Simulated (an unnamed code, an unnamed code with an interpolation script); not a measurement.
An input for the unnamed code (MoSe2 (P6_3/mmc)):

```yaml
crystal:
  lattice:
    - [3.288, 0.0, 0.0]
    - [-1.644, 2.8474915276, 0.0]
    - [0.0, 0.0, 12.9]
  atoms:
    - { symbol: Mo, position: [0.3333333333, 0.6666666667, 0.25] }
    - { symbol: Mo, position: [0.6666666667, 0.3333333333, 0.75] }
    - { symbol: Se, position: [0.3333333333, 0.6666666667, 0.625] }
    - { symbol: Se, position: [0.6666666667, 0.3333333333, 0.125] }
    - { symbol: Se, position: [0.3333333333, 0.6666666667, 0.875] }
    - { symbol: Se, position: [0.6666666667, 0.3333333333, 0.375] }
kpoints:
  mp_grid: { grid: [6, 6, 2] }
hamiltonian:
  xc: lda
  pseudopotentials: { kind: paw, paw: { folder: soft_1 }, xc_functional: pbe }
scf:
  occupations: { method: fixed }
gw:
  n_empty_bands: 503
  ecut_chi: 150.0
  qp_bands: [v14, c6]
  screening: { model: godby_needs }
```

The database entry behind the starting cell has ideal inner coordinates that were not refined, so it need not match the best structure at ambient conditions.

```sh
dft run input.yaml --threads 3 --pin off --max-ram 92160MiB --backend cuda --events-out ev --progress --plain --runs-dir out --devices 1 --max-vram 13GiB
```

**Question.** How long will it take on 1 × NVIDIA H100 80GB HBM3 (shared by 6 runs) with 3 threads of AMD EPYC 7R13 (Zen 3), shared host, and how much memory?

It took 2.9 min; on shared hardware allow 86 s to 5.7 min. Peak host memory was 4.5 GiB. The sizes that set the cost: 2395 plane waves a state, 14 irreducible k points, 549 bands summed, 523 plane waves in the screening and 9 SCF cycles.

The screening grows as filled bands × empty bands × pairs of k points, times the square of the screening basis for the matrix.

[Paths, hosts, dates, memory and timing lines, banners, echoed tables and standing remarks are left out of the program output.]

[Logs are printed without paths, hosts, clocks, repeated set-up lines and the standing remarks that a program may print on its own settings, such as how far it seeks lower states.]

[Runs of the session that timed out or met a known fault of the program may be left out.]

[Hosts, paths, dates, database ids (printed as entryN), source tags and the programs' standing remarks are cut or masked in the printed files.]
